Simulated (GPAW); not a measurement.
Two runs on MgO (P6_3mc).

It takes space group P6_3mc (No. 186, hexagonal). Conventional cell: a = 3.308 Å, b = 3.308 Å, c = 4.983 Å, α = 90.00°, β = 90.00°, γ = 120.00°. Nearest to Mg lie 4 O at 1.97 to 1.99 Å. Nearest to O lie 4 Mg at 1.97 to 1.99 Å. Farther neighbours and most contacts between anions are not listed.

```xyz
4
Lattice="3.3078 0.0000 0.0000 -1.6539 2.8646 0.0000 0.0000 0.0000 4.9829" Properties=species:S:1:pos:R:3 pbc="T T T"
Mg    0.0000    1.9098    0.0108
Mg    1.6539    0.9549    2.5022
O     0.0000    1.9098    2.0053
O     1.6539    0.9549    4.4968
```

The cell and positions are those that the Materials Project relaxed with its own functionals (PBE, PBE+U or r2SCAN), kept fixed. This is not the form that MgO usually takes at ambient conditions.

The first (GPAW, G0W0 on LDA, PAW, 3×3×4 mesh, 73 bands, screening to 78 eV, Godby-Needs plasmon pole) moved the gap on the mesh from 3.37 eV to 5.34 eV.

Q: What gap does the second give (GPAW, one-shot PBE0 on LDA, PAW, 3×3×4 mesh, static)?

5.94 eV, that is +0.60 eV from the first. A hybrid holds a fixed share of exchange, and no screening is computed.

The 3×3×4 mesh is coarse for this cell, which bears on the long-range parts of exchange and screening.

Measured cost of this study's runs, whether or not they are used above (GPAW, MgO, 4 atoms, cutoff 600 eV), all on 4 MPI ranks of Arm Neoverse V1, shared host:

| run | level | k-mesh | bands | screening cutoff | frequencies | wall time |
| --- | --- | --- | --- | --- | --- | --- |
| SCF | LDA | 9×9×6 | – | – | – | 12 s |
| states at fixed density | LDA | 3×3×4 | 168 | – | – | 17 s |
| G0W0 | LDA | 3×3×4 | 73 | 78 eV | plasmon pole | 14 s |
| hybrid levels | PBE0 on LDA | 3×3×4 | – | – | – | 2.8 s |

Each time is that of one step. Some steps read the files of earlier runs, which need not all be listed here.

[Paths, hosts, dates, memory and timing lines, banners, echoed tables and standing remarks are left out of the program output.]

[Logs are printed without paths, hosts, clocks, repeated set-up lines and the standing remarks that a program may print on its own settings, such as how far it seeks lower states.]

[Runs of the session that timed out or met a known fault of the program may be left out.]

[Hosts, paths, dates, database ids (printed as entryN), source tags and the programs' standing remarks are cut or masked in the printed files.]
